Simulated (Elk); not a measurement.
An input for Elk 11.2.3 (patched build) (CsI (Fm-3m)):

```
tasks
  0

xctype
  3

rgkmax
  8.5

gmaxvr
  18.0

lmaxapw
  10

lmaxo
  8

nxlo
  2

lorbcnd
  .true.

autolinengy
  .true.

tshift
  .false.

ngridk
  4 4 4

swidth
  0.0005

maxscl
  80

vkloff
  0.05 0.15 0.25

nempty
  10

sppath
  './'

avec
  -0.0000000000 7.3795340607 7.3795340607
  7.3795340607 0.0000000000 7.3795340607
  7.3795340607 7.3795340607 0.0000000000

atoms
  2
  'Cs.in'
  1
  0.0000000000 0.0000000000 0.0000000000
  'I.in'
  1
  0.5000000000 0.5000000000 0.5000000000
```

```sh
OMP_NUM_THREADS=4 elk > log
```

**Question.** How long will it take on 4 threads of Arm Neoverse V1, shared host, and how much memory?

It took 44 s; on shared hardware allow 22 s to 89 s. Peak host memory was 0.31 GiB.

[Paths, hosts, dates, memory and timing lines, banners, echoed tables and standing remarks are left out of the program output.]

[Logs are printed without paths, hosts, clocks, repeated set-up lines and the standing remarks that a program may print on its own settings, such as how far it seeks lower states.]

[Runs of the session that timed out or met a known fault of the program may be left out.]

[Hosts, paths, dates, database ids (printed as entryN), source tags and the programs' standing remarks are cut or masked in the printed files.]
